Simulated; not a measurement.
# TlBr: valence-band photoemission, part 2 of 3

What would valence photoemission of TlBr look like, and what sets its shape?

DFT, PBE, plane-wave PAW, default files, scalar-relativistic (the session's first sound run).

So far. Step 2 (The base run): At this level the gap is 1.86 eV on the path.

### Step 3. With spin–orbit coupling

This step: DFT, PBE, plane-wave PAW, default files, with spin-orbit coupling.

Spin–orbit coupling splits and shifts levels of heavy atoms, so the bands are solved again with spinors.

Input file input.yaml:

```yaml
crystal:
  lattice:
    - [3.98, 0.0, 0.0]
    - [0.0, 3.98, 0.0]
    - [0.0, 0.0, 3.98]
  atoms:
    - { symbol: Tl, position: [0.0, 0.0, 0.0] }
    - { symbol: Br, position: [0.5, 0.5, 0.5] }
kpoints:
  mp_grid: { grid: [8, 8, 8] }
  band_path:
    path:
      - [[0.0, 0.0, 0.0], [0.0, 0.5, 0.0], [0.5, 0.5, 0.0], [0.0, 0.0, 0.0], [0.5, 0.5, 0.5], [0.0, 0.5, 0.0]]
      - [[0.5, 0.5, 0.5], [0.5, 0.5, 0.0]]
    npoints: 15
scf:
  occupations: { method: fermi_dirac, width: 0.02 }
  n_extra_bands: 16
hamiltonian:
  xc: pbe
  pseudopotentials: { kind: paw_fr }
output:
  forces: true
  stress: true
  dos:
    projected: true
    de: 0.05
    e_range: [-36, 12]
    nscf_kmesh: { grid: [12, 12, 12] }
    method: { smearing: { sigma: 0.08, scheme: gaussian } }
  fatbands: true
magnetization:
  noncollinear: true
  spin_orbit: true
```

The run is started by

```bash
> dft run input.yaml --threads 2 --pin off --max-ram 4096MiB --backend cpu --events-out ev --progress --plain --runs-dir out
```

Numbers of over 12 decimals in the logs are rounded to 6 here.

Output:

```text
[...]
non-collinear run that drives no moment, with spin-orbit: no starting moment large enough to seed its density (crystal.atoms[].spin), no starting occupations that ask for one, no magnetisation constraint and no magnetic field, so the semilocal B_xc is pinned to zero
Crystal: 2 atoms, lattice volume = 63.045 Å³
Basis set: ecut = 420 eV, 1237 PW (Γ), exchange–correlation on 54×54×54 points (8 copies of the dense FFT grid, shifted against one another)
Bands: 36, of which v1, the nominal top of the filled ones, is band 20 counted from 1 (19 counted from 0)
Symmetry: 48 space group operations + 48 with time reversal
[...]
k-points: 35 of 512
Projection manifold: j_resolved (fully-relativistic pseudo-atomic orbitals)
[...]
SCF iter   1: F=—  HF=-14265.406439 eV  |F-HF|=—  |Δ(HF+E_count)|=         —  Δρ=2.98e-2  dr2=1.08e0  dr2_m=0.00e0 (ungated)  ethr=3.10e-3  |M|=0.00e0 ∫|m|=0.00e0 μB  |m|>n=0.0e0 m-floor=0.0e0 τ_xc=0.0e0  β_m=0.30  ⟨swp⟩=7.4  Hψ=3307  notcnv=0  defer=128
[...]
spin=Noncollinear: Resta preconditioning applied to the charge; magnetization (m_x, m_y, m_z) channels mix plain (no charge-response kernel on spin).
SCF iter   2: F=—  HF=-14265.118986 eV  |F-HF|=—  |Δ(HF+E_count)|=   2.87e-1  Δρ=1.53e-2  dr2=2.84e-1  dr2_m=0.00e0 (ungated)  ethr=3.10e-3  |M|=0.00e0 ∫|m|=0.00e0 μB  |m|>n=0.0e0 m-floor=0.0e0 τ_xc=0.0e0  β_m=0.45  ⟨swp⟩=2.2  Hψ=937  notcnv=0  defer=320
[...]
SCF iter   7: F=-14265.020201 eV  HF=-14265.020201 eV  |F-HF|=1.72e-8  |Δ(HF+E_count)|=   1.94e-6  Δρ=6.34e-6  dr2=2.40e-8  dr2_m=0.00e0 (ungated)  ethr=5.00e-10  |M|=0.00e0 ∫|m|=0.00e0 μB  |m|>n=0.0e0 m-floor=0.0e0 τ_xc=0.0e0  ⟨swp⟩=12.4  Hψ=4300  notcnv=0
SCF 1 converged in 7 iterations: F = -14265.020201 eV  dr2 = 2.40e-8
[...]
NSCF: frozen V_eff on 92 k-points
[...]
SCF converged after 7 iterations
Magnetization: |M| = 0.0000 μB,  M = (+0.0000, +0.0000, +0.0000) μB
Absolute magnetization: 0.0000 μB (∫|m|)
  site 0: m = (+0.0000, +0.0000, +0.0000) μB, |m| = 0.0000 μB  (R = 1.42 Å)
  site 1: m = (+0.0000, +0.0000, +0.0000) μB, |m| = 0.0000 μB  (R = 1.42 Å)
Free energy (F): -14265.020201 eV
[...]
Internal energy: -14265.020201 eV  (E = F + TS)
E sigma→0 (E₀):  -14265.020201 eV
Fermi energy:    5.814961 eV
[...]
--- Stress (GPa, compression-positive) ---
        1.046808      -0.000000       0.000000
       -0.000000       1.046808       0.000000
        0.000000       0.000000       1.046808
  P = ⅓ Tr σ = 1.0468 GPa (10.468 kbar)
--- Band table (eV; the first three rows and the last of 35) ---
  k-point 0: bands = [... 16 lower, 3.9933, 3.9933, 3.9933, 3.9933, 10.8175, 10.8175, 12.1678, 12.1678, ... 12 higher]
  k-point 1: bands = [... 16 lower, 4.0600, 4.0600, 4.0671, 4.0671, 10.2460, 10.2460, 11.8057, 11.8057, ... 12 higher]
  k-point 2: bands = [... 16 lower, 4.2293, 4.2293, 4.3197, 4.3197, 8.9144, 8.9144, 11.0910, 11.0910, ... 12 higher]
  k-point 34: bands = [... 16 lower, 3.3277, 3.3277, 3.3277, 3.3277, 6.4263, 6.4263, 7.6164, 7.6164, ... 12 higher]
```

Elapsed: 37 s, on 2 threads of Arm Neoverse V2, shared host; peak memory 0.47 GiB; 74 s of CPU time.

This step gave:

- free energy: -14265.0202 eV
- Fermi energy: 5.815 eV
- pressure: 1.047 GPa
- gap on the k-mesh: 1.245 eV
- gap on the path: 1.245 eV
- least direct gap on the path: 1.647 eV

The electronic bands at the labelled points (eV, zero at the valence-band maximum; v1 is the highest filled band, c1 the lowest empty one):

```tsv
point	v4	v3	v2	v1	c1	c2	c3	c4
Γ	-1.19	-1.19	-1.19	-1.19	5.64	5.64	6.99	6.99
0.47 of the way	-0.98	-0.98	-0.91	-0.91	3.93	3.93	6.00	6.00
X	-0.69	-0.69	0.00	0.00	1.65	1.65	5.14	5.14
0.47 of the way	-1.09	-1.09	-0.76	-0.76	3.01	3.01	4.94	4.94
M	-2.97	-2.97	-0.78	-0.78	4.19	4.19	5.11	5.11
0.47 of the way	-0.98	-0.98	-0.44	-0.44	3.25	3.25	5.17	5.17
Γ	-1.19	-1.19	-1.19	-1.19	5.64	5.64	6.99	6.99
0.47 of the way	-1.72	-1.72	-0.48	-0.48	3.72	3.72	5.03	5.03
R	-1.85	-1.85	-1.85	-1.85	1.25	1.25	2.44	2.44
0.53 of the way	-1.48	-1.48	-1.26	-1.26	3.01	3.01	3.92	3.92
X	-0.69	-0.69	0.00	0.00	1.65	1.65	5.14	5.14
jump to R	-1.85	-1.85	-1.85	-1.85	1.25	1.25	2.44	2.44
0.47 of the way	-2.45	-2.45	-1.48	-1.48	2.55	2.55	3.53	3.53
M	-2.97	-2.97	-0.78	-0.78	4.19	4.19	5.11	5.11
```

Of the projections kept (Tl s, Tl p, Tl d, Br s, Br p, not projected), the largest for each band there; the rest of the weight can lie on other orbitals:

```tsv
point	v4	v3	v2	v1	c1	c2	c3	c4
Γ	Br p 0.92	Br p 0.92	Br p 0.92	Br p 0.92	Tl p 0.90	Tl p 0.90	not projected 1.00	not projected 1.00
X	Br p 0.99	Br p 0.99	Br p 0.68	Br p 0.68	Tl p 0.81	Tl p 0.81	Tl p 0.93	Tl p 0.93
M	Br p 0.68	Br p 0.68	Br p 0.99	Br p 0.99	Tl p 0.69	Tl p 0.69	Tl p 0.71	Tl p 0.71
Γ	Br p 0.92	Br p 0.92	Br p 0.92	Br p 0.92	Tl p 0.90	Tl p 0.90	not projected 1.00	not projected 1.00
R	Br p 0.98	Br p 0.98	Br p 0.98	Br p 0.98	Tl p 0.99	Tl p 0.99	Tl p 0.99	Tl p 0.99
X	Br p 0.99	Br p 0.99	Br p 0.68	Br p 0.68	Tl p 0.81	Tl p 0.81	Tl p 0.93	Tl p 0.93
```

Side by side:

```tsv
quantity	this run	base run	difference
gap on the path (eV)	1.2447	1.8555	-0.611
least direct gap on the path (eV)	1.6466	1.8555	-0.209
gap on the k-mesh (eV)	1.2447	1.8555	-0.611
```

One result that differs is the gap on the k-mesh, 1.24 eV against 1.86 eV.

### Step 4. A hybrid functional

This step: DFT, PBE0, plane-wave PAW, default files, scalar-relativistic.

Exact exchange corrects much of the semilocal gap error, at a far higher cost.

Input file input.yaml:

```yaml
crystal:
  lattice:
    - [3.98, 0.0, 0.0]
    - [0.0, 3.98, 0.0]
    - [0.0, 0.0, 3.98]
  atoms:
    - { symbol: Tl, position: [0.0, 0.0, 0.0] }
    - { symbol: Br, position: [0.5, 0.5, 0.5] }
kpoints:
  mp_grid: { grid: [6, 6, 6] }
scf:
  occupations: { method: fermi_dirac, width: 0.02 }
  n_extra_bands: 8
hamiltonian:
  xc: pbe0
  pseudopotentials: { kind: paw }
output:
  forces: true
  dos:
    projected: true
    de: 0.05
    e_range: [-36, 12]
    method: { smearing: { sigma: 0.15, scheme: gaussian } }
```

Output:

```text
[...]
Crystal: 2 atoms, lattice volume = 63.045 Å³
Basis set: ecut = 420 eV, 1237 PW (Γ), exchange–correlation on 54×54×54 points (8 copies of the dense FFT grid, shifted against one another)
Bands: 18, of which v1, the nominal top of the filled ones, is band 10 counted from 1 (9 counted from 0)
Symmetry: 48 space group operations
[...]
k-points: 20 of 216
[...]
SCF iter   1: F=—  HF=-14228.991710 eV  |F-HF|=—  |Δ(HF+E_count)|=         —  Δρ=1.51e-3  dr2=2.63e-3  ethr=1.77e-3  ⟨swp⟩=11.8  Hψ=1914  notcnv=0
[...]
SCF iter   2: F=-14228.991006 eV  HF=-14228.991123 eV  |F-HF|=1.16e-4  |Δ(HF+E_count)|=   5.87e-4  Δρ=3.65e-4  dr2=1.69e-4  ethr=8.43e-7  ⟨swp⟩=2.2  Hψ=1633  notcnv=0  defer=4
SCF 1 stopped early in 2 iterations: F = -14228.991006 eV  dr2 = 1.69e-4
[...]
Frozen-core exchange: fock
SCF iter   1: F=—  HF=-14231.323087 eV  |F-HF|=—  |Δ(HF+E_count)|=         —  Δρ=4.70e-3  dr2=1.66e-2  ethr=8.43e-6  ⟨swp⟩=6.9  Hψ=1692  notcnv=0
[...]
SCF iter   5: F=-14231.323018 eV  HF=-14231.323022 eV  |F-HF|=4.08e-6  |Δ(HF+E_count)|=   7.69e-5  Δρ=6.56e-5  dr2=6.80e-6  ethr=4.46e-8  ⟨swp⟩=3.9  Hψ=804  notcnv=0  defer=2
SCF 2 stopped early in 5 iterations: F = -14231.323018 eV  dr2 = 6.80e-6
[...]
hybrid outer 1: dexx = +7.287e-3 eV, tail = 2.57e-5 eV
Frozen-core exchange: fock
SCF iter   1: F=—  HF=-14231.323160 eV  |F-HF|=—  |Δ(HF+E_count)|=         —  Δρ=4.93e-5  dr2=9.57e-7  ethr=6.43e-7  ⟨swp⟩=5.5  Hψ=1009  notcnv=0
[...]
SCF iter   3: F=-14231.323161 eV  HF=-14231.323161 eV  |F-HF|=2.98e-8  |Δ(HF+E_count)|=   4.00e-7  Δρ=9.09e-6  dr2=4.34e-8  ethr=4.97e-10  ⟨swp⟩=4.0  Hψ=782  notcnv=0  defer=5
SCF 3 converged in 3 iterations: F = -14231.323161 eV  dr2 = 4.34e-8
  Residual-converged pass: ⟨swp⟩=3.2  Hψ=648  notcnv=0  max |occ|·‖R‖ = 6.7e-6 eV (tolerance 6.7e-6 eV)  dr2=4.42e-8  dr2_onsite=6.38e-9  max |Δocc| = 0.0e0
hybrid outer 2: dexx = +5.805e-7 eV, tail = 1.06e-7 eV, Δε = 3.86e-3 eV (about 2.77e-4 eV left of the loop's levels)
hybrid SCF converged: 2 outer / 8 inner (+2 warm-up), last move |dexx| = 5.81e-7 eV, tail = 1.06e-7 eV
Stability not checked: this state was not tested for a lower state beside it, because the functional holds exact exchange (a hybrid, or Hartree-Fock), whose exchange loop this test does not read (fock_operator; see scf.lower_state_search)
Free energy (F): -14231.323161 eV
Frozen-core exchange: fock
[...]
Internal energy: -14231.323161 eV  (E = F + TS)
E sigma→0 (E₀):  -14231.323161 eV
Fermi energy:    5.908702 eV
[...]
--- Band table (eV; the first three rows and the last of 20) ---
  k-point 0: bands = [... 6 lower, -0.5872, 2.6580, 2.6580, 2.6580, 12.8150, 12.8150, 13.3275, 13.3275, ... 4 higher]
  k-point 1: bands = [... 6 lower, -0.9124, 2.7839, 2.7839, 2.9188, 11.0895, 12.9049, 12.9049, 12.9985, ... 4 higher]
  k-point 2: bands = [... 6 lower, -1.5074, 3.0563, 3.0563, 3.6630, 8.7509, 12.0867, 12.0867, 13.4927, ... 4 higher]
  k-point 19: bands = [... 6 lower, 1.5706, 1.9610, 1.9610, 1.9610, 7.7872, 7.7872, 7.7872, 18.9988, ... 4 higher]
```

Elapsed: 15 s, on 2 threads; peak memory 2.2 GiB; 27 s of CPU time.

Numbers from this step:

| Quantity | Value |
| --- | --- |
| free energy | -14231.3232 eV |
| Fermi energy | 5.909 eV |
| gap on the k-mesh | 3.166 eV |

The two runs compared:

```tsv
quantity	this run	base run	difference
gap on the k-mesh (eV)	3.1656	1.8555	1.31
```

One result that differs is the gap on the k-mesh, 3.17 eV against 1.86 eV.

### Step 5. With RPBE

This step: DFT, RPBE, plane-wave PAW, default files, scalar-relativistic.

The run is repeated with RPBE on the same cell, to see how much the levels hang on the functional.

input.yaml, the sections that differ from step 4:

```yaml
kpoints:
  mp_grid: { grid: [8, 8, 8] }
  band_path:
    path:
      - [[0.0, 0.0, 0.0], [0.0, 0.5, 0.0], [0.5, 0.5, 0.0], [0.0, 0.0, 0.0], [0.5, 0.5, 0.5], [0.0, 0.5, 0.0]]
      - [[0.5, 0.5, 0.5], [0.5, 0.5, 0.0]]
    npoints: 15
hamiltonian:
  xc: rpbe
  pseudopotentials: { kind: paw }
output:
  forces: true
  stress: true
  dos:
    projected: true
    de: 0.05
    e_range: [-36, 12]
    nscf_kmesh: { grid: [12, 12, 12] }
  fatbands: true
# crystal, scf: as in step 4
```

Output:

```text
[...]
Crystal: 2 atoms, lattice volume = 63.045 Å³
Basis set: ecut = 420 eV, 1237 PW (Γ), exchange–correlation on 54×54×54 points (8 copies of the dense FFT grid, shifted against one another)
Bands: 18, of which v1, the nominal top of the filled ones, is band 10 counted from 1 (9 counted from 0)
Symmetry: 48 space group operations
[...]
k-points: 35 of 512
[...]
SCF iter   1: F=—  HF=-14250.262440 eV  |F-HF|=—  |Δ(HF+E_count)|=         —  Δρ=2.72e-3  dr2=7.03e-3  ethr=1.77e-3  ⟨swp⟩=7.3  Hψ=3472  notcnv=0  defer=1
[...]
SCF iter   6: F=-14250.261430 eV  HF=-14250.261430 eV  |F-HF|=1.81e-9  |Δ(HF+E_count)|=   7.03e-7  Δρ=3.01e-6  dr2=7.27e-9  ethr=5.00e-10  ⟨swp⟩=9.5  Hψ=3290  notcnv=0
SCF 1 converged in 6 iterations: F = -14250.261430 eV  dr2 = 7.27e-9
[...]
SCF converged after 6 iterations
Free energy (F): -14250.261430 eV
[...]
Internal energy: -14250.261430 eV  (E = F + TS)
E sigma→0 (E₀):  -14250.261430 eV
Fermi energy:    6.288103 eV
[...]
--- Stress (GPa, compression-positive) ---
        3.212667      -0.000000       0.000000
       -0.000000       3.212667       0.000000
        0.000000      -0.000000       3.212667
  P = ⅓ Tr σ = 3.2127 GPa (32.127 kbar)
--- Band table (eV; the first three rows and the last of 35) ---
  k-point 0: bands = [... 6 lower, 0.7147, 3.9855, 3.9855, 3.9855, 12.4308, 12.4308, 12.5939, 12.5939, ... 4 higher]
  k-point 1: bands = [... 6 lower, 0.5761, 4.0506, 4.0506, 4.0776, 11.1523, 12.3750, 12.3750, 12.5272, ... 4 higher]
  k-point 2: bands = [... 6 lower, 0.2501, 4.2158, 4.2158, 4.3848, 9.4756, 11.8543, 11.8543, 12.8027, ... 4 higher]
  k-point 34: bands = [... 6 lower, 2.5715, 3.3743, 3.3743, 3.3743, 7.5541, 7.5541, 7.5541, 18.2578, ... 4 higher]
```

It took 3.8 s on 2 threads; peak memory 0.32 GiB; 7.3 s of CPU time.

This step gave:

```
free energy                                    : -14250.2614 eV
Fermi energy                                   : 6.288 eV
pressure                                       : 3.213 GPa
gap on the k-mesh                              : 2.004 eV
share of occupied states in no projected shell : 0.0013 of the occupied states in the window
gap on the path                                : 2.004 eV
least direct gap on the path                   : 2.004 eV
```

The electronic bands at the labelled points (eV, zero at the valence-band maximum; v1 is the highest filled band, c1 the lowest empty one):

```tsv
point	v4	v3	v2	v1	c1	c2	c3
Γ	-4.57	-1.30	-1.30	-1.30	7.14	7.14	7.31
0.47 of the way	-4.99	-1.10	-1.10	-0.96	4.41	6.64	6.64
X	-5.47	-0.81	-0.81	0.00	2.00	5.85	5.85
0.47 of the way	-5.01	-1.97	-0.97	-0.78	3.37	5.25	6.40
M	-3.69	-2.89	-2.89	-0.73	4.97	4.97	7.46
0.47 of the way	-4.90	-2.24	-0.90	-0.43	3.67	5.47	6.57
Γ	-4.57	-1.30	-1.30	-1.30	7.14	7.14	7.31
0.47 of the way	-4.74	-1.79	-1.79	-0.44	4.78	4.78	4.92
R	-2.71	-1.91	-1.91	-1.91	2.27	2.27	2.27
0.53 of the way	-4.55	-1.99	-1.37	-1.27	3.73	3.77	6.17
X	-5.47	-0.81	-0.81	0.00	2.00	5.85	5.85
jump to R	-2.71	-1.91	-1.91	-1.91	2.27	2.27	2.27
0.47 of the way	-3.24	-2.42	-2.42	-1.44	3.39	3.39	4.01
M	-3.69	-2.89	-2.89	-0.73	4.97	4.97	7.46
```

Of the projections kept (Tl s, Tl p, Tl d, Br s, Br p, not projected), the largest for each band there; the rest of the weight can lie on other orbitals:

```tsv
point	v4	v3	v2	v1	c1	c2	c3
Γ	Tl s 0.91	Br p 0.92	Br p 0.92	Br p 0.92	not projected 1.00	not projected 1.00	Tl p 0.91
X	Tl s 0.67	Br p 0.99	Br p 0.99	Br p 0.67	Tl p 0.79	Tl p 0.93	Tl p 0.93
M	Tl s 0.99	Br p 0.71	Br p 0.71	Br p 1.00	Tl p 0.70	Tl p 0.70	Tl p 0.99
Γ	Tl s 0.91	Br p 0.92	Br p 0.92	Br p 0.92	not projected 1.00	not projected 1.00	Tl p 0.91
R	Tl s 1.00	Br p 0.98	Br p 0.98	Br p 0.98	Tl p 0.99	Tl p 0.99	Tl p 0.99
X	Tl s 0.67	Br p 0.99	Br p 0.99	Br p 0.67	Tl p 0.79	Tl p 0.93	Tl p 0.93
```

The electronic bands as a text plot (rows in eV, shown from -8.0 to 7.5 only):

```
    7.1 |+++         ++++++    +++++                            +
    6.5 | + ++     ++      ++++ +   +                +++       +
    5.9 |     +++++          ++++   +++             +   ++
    5.2 |  +       ++++++++++  +     +++++         +   +      + +
    4.6 |   +         + ++    +        +++++      +   +      + +
    3.9 |           ++    ++++                      ++       ++
    3.3 |    +     +                      +++    +++ ++     +
    2.6 |     +   +                         +++++++    ++ ++
    2.0 |      +++                             +         +
    1.3 |
    0.7 |
    0.1 |      ***                     *                **
   -0.6 |    *******************    *** **            ****     **
   -1.2 |*****   ** *     ** *********    *         *****   ***
   -1.9 |          ***       ***      ****************    **
   -2.5 |            ********                 **          * ****
   -3.2 |              **                   **  **         ***  *
   -3.8 |              ***                **      **          ***
   -4.5 |**          **   **    *****   **          *
   -5.1 |  ****   ***       ****     ***             ****
   -5.7 |      ***                                       *
   -6.4 |
   -7.0 |
   -7.7 |
         Γ      X      M          Γ            R        X|R     M
```

The DOS has structure finer than the step of the table below, so its rows give means over 1 eV, whole bins alone (the curve runs from -15.2 to 12.1 eV). Peaks (eV: height): total -13.4: 7.59, -10.1: 54.9; Tl 5d -10.1: 54.6; Br 4p -4.9: 0.589, -1.0: 3.57, -0.4: 2.14; Tl 6s -4.9: 2.09, -0.4: 0.588; Tl 6p -13.5: 0.927, -2.2: 0.501, 3.8: 1.88, 6.3: 2.64.

The DOS by E, zero at the valence-band maximum; means over each step; values in states/eV/cell:

```tsv
E (eV)	total	Tl 5d	Br 4p	Tl 6s	Tl 6p	Br 4s
-14	0.502	0.00160	4.7e-4	0.00848	0.0654	0.426
-13	1.50	0.0155	7.0e-4	0.00295	0.126	1.35
-12	0	0	0	0	0	0
-11	0	0	0	0	0	0
-10	10.00	9.95	0.0208	0.00292	0.00720	0.0178
-9	0	0	0	0	0	0
-8	0	0	0	0	0	0
-7	0	0	0	0	0	0
-6	0.00122	0	3.9e-4	8.1e-4	1.0e-5	0
-5	1.34	0.00447	0.298	0.905	0.0980	0.0331
-4	0.567	0.00149	0.105	0.389	0.0670	0.00264
-3	0.348	7.2e-4	0.197	0.0791	0.0703	0.00102
-2	2.33	0.0104	1.83	0.138	0.325	0.0134
-1	2.87	0.00847	2.48	0.249	0.110	0.00656
0	0.550	7.1e-4	0.414	0.122	0.00962	0.00181
1	0	0	0	0	0	0
2	0.0477	0	0.00225	4.9e-4	0.0393	0.00460
3	0.771	7.9e-4	0.0752	0.0116	0.616	0.0424
4	1.75	0.00197	0.235	0.0345	1.33	0.0718
5	1.28	0.00127	0.165	0.0223	1.02	0.0120
6	1.69	0.00105	0.113	0.0240	1.44	0.00738
7	0.476	1.1e-4	0.0185	0.00296	0.410	4.4e-4
8	0.506	0	0.00179	2.1e-4	0.0214	2.4e-4
9	1.15	0	0.00560	1.3e-4	0.0154	3.3e-4
10	0.685	0	0.00287	1.4e-4	0.0102	6.0e-4
11	2.61	9.1e-5	0.00976	0.00311	0.0411	0.00180
```

This run's widths, added to any smearing of the DOS itself: Gaussian 0.45 eV, Lorentzian 0.1 eV plus 0.05 an eV of depth. Intensity against binding energy, zero at the valence-band maximum; values in % of the maximum within 13 eV:

```tsv
binding energy (eV)	60 eV	1486.7 eV	8047.8 eV	9251.7 eV
-1	0.108	0.204	0.201	0.207
0	0.240	1.27	1.22	1.29
1	1.21	9.42	7.46	7.65
2	0.996	6.63	5.58	5.76
3	0.350	1.20	1.41	1.51
4	0.445	1.48	2.76	3.10
5	0.727	2.95	5.62	6.35
6	0.740	0.938	1.14	1.20
7	1.27	1.35	1.41	1.43
8	2.82	2.88	2.93	2.94
9	11.0	11.1	11.1	11.1
10	98.2	98.2	98.2	98.2
11	13.1	13.3	13.4	13.4
12	3.15	3.61	4.05	4.15
13	1.87	5.03	8.05	8.75
14	1.11	3.31	5.43	5.93
15	0.536	0.908	1.26	1.34
```

Spectra as before, but with a recipe of its own (widths, and in some runs the light), which changes peak heights and what is resolved: Gaussian 0.45 eV, Lorentzian 0.1 eV plus 0.05 times the binding energy, linear light, analyser at 54.7°, Fermi edge at 300 K; some photon energies differ too.

Side by side:

```tsv
quantity	this run	base run	difference
gap on the path (eV)	2.0037	1.8555	0.148
least direct gap on the path (eV)	2.0037	1.8555	0.148
gap on the k-mesh (eV)	2.0037	1.8555	0.148
```

The two runs differ clearly in the gap on the k-mesh: 2.00 eV against 1.86 eV.

At this level the gap is 2.00 eV on the path.

(Continued in part 3 of 3.)

[Logs are printed without paths, hosts, clocks, repeated set-up lines and the standing remarks that a program may print on its own settings, such as how far it seeks lower states.]

[Hosts, paths, dates, database ids (printed as entryN), source tags and the programs' standing remarks are cut or masked in the printed files.]

[Maps of the electrostatic potential energy from the program leave out the sawtooth potential of an applied field or a dipole correction, so their vacuum need not be flat; work functions include it.]

[Peak lists hold at most the 14 tallest peaks of each spectrum; further lines can be left out.]
